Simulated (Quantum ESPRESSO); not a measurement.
Entries from a set of simulations; values are calculated unless marked as measured.

```xyz
2
Lattice="-3.038 0.000 3.038 0.000 3.038 3.038 -3.038 3.038 0.000" Properties=species:S:1:pos:R:3 pbc="T T T" subject="KCl (Sylvite): phonons by linear response" method="DFT LDA, scalar-relativistic, plane waves, PseudoDojo norm-conserving pseudopotentials" program="Quantum ESPRESSO 7.5" settings_of_one_run="cutoff 79 Ry, 8×8×8 k-mesh, fixed occupations, response threshold 1.00e-18, field response on, 4×4×4 q-mesh" notes="These are harmonic frequencies at zero temperature: anharmonic shifts and linewidths and thermal expansion are left out." space_group_after_relaxation="Fm-3m" volume_per_atom="28.0 Å³" gap_on_the_k_mesh="5.12 eV" highest_optical_zone_centre_mode_no_lo_to_term="161.5 cm⁻¹" highest_mode_moved_by_the_lo_to_term="221.9 cm⁻¹" mean_high_frequency_dielectric_constant="2.51" largest_born_charge_in_size_third_of_the_trace="1.11 e" mean_static_dielectric_constant="4.74" q_mesh="4×4×4" lowest_mode_on_the_q_mesh_acoustic_ones_at_the_zone_centre_apart="41.1 cm⁻¹" zero_point_energy_per_atom="23.6 meV" heat_capacity_at_300_k="24.1 J/(mol atoms K)" vibrational_entropy_at_300_k="39.3 J/(mol atoms K)" imaginary_modes_on_the_q_mesh="none"
K     0.000    0.000    0.000
Cl   -3.038    3.038    3.038
```

Wall times in the study that this comes from, which may hold more runs than are used here (LDA, KCl, 2 atoms), on shared hosts:

| program | run | k-mesh | cutoff | q-mesh | hardware | runs | wall time |
| --- | --- | --- | --- | --- | --- | --- | --- |
| Quantum ESPRESSO's pw.x | SCF | 6×6×6 | 79 Ry | – | 4 MPI ranks of Arm Neoverse V1 | 1 | 4.8 s |
| Quantum ESPRESSO's pw.x | cell relaxation | 6×6×6 | 95 Ry | – | 4 MPI ranks of Arm Neoverse V1 | 1 | 52 s |
| Quantum ESPRESSO's pw.x | SCF | 8×8×8 | 79 Ry | – | 4 MPI ranks of Arm Neoverse V1 | 3 | 8.8 to 9.4 s each |
| Quantum ESPRESSO's ph.x | phonons by linear response | 8×8×8 | 79 Ry | 4×4×4 | 4 MPI ranks of Arm Neoverse V1 | 1 | 52 min |
| Quantum ESPRESSO's q2r.x | real-space force constants | 8×8×8 | 79 Ry | 4×4×4 | 1 thread of Arm Neoverse V1 | 1 | 0.53 s |
| Quantum ESPRESSO's matdyn.x | phonon dispersion | 8×8×8 | 79 Ry | 4×4×4 | 1 thread of Arm Neoverse V1 | 3 | 0.51 to 0.54 s each |
| Quantum ESPRESSO's matdyn.x | phonon density of states | 8×8×8 | 79 Ry | 4×4×4 | 1 thread of Arm Neoverse V1 | 1 | 4.7 s |
| Quantum ESPRESSO's dynmat.x | zone-centre modes, IR and Raman | 8×8×8 | 79 Ry | – | 1 thread of Arm Neoverse V1 | 3 | 0.45 s each |
| Quantum ESPRESSO's dynmat.x | zone-centre modes, IR and Raman (altered settings) | 8×8×8 | 79 Ry | – | 1 thread of Arm Neoverse V1 | 1 | 0.45 s |
| Quantum ESPRESSO's ph.x | phonons by linear response | 8×8×8 | 79 Ry | – | 4 MPI ranks of Arm Neoverse V1 | 2 | 2.4 to 2.6 min each |

Each time is that of one step. Some steps read the files of earlier runs, which need not all be listed here.

[Host names and launcher messages were left out of these logs when they were recorded.]

[Logs are printed without paths, hosts, clocks, repeated set-up lines and the standing remarks that a program may print on its own settings, such as how far it seeks lower states.]

[Hosts, paths, dates, database ids (printed as entryN), source tags and the programs' standing remarks are cut or masked in the printed files.]
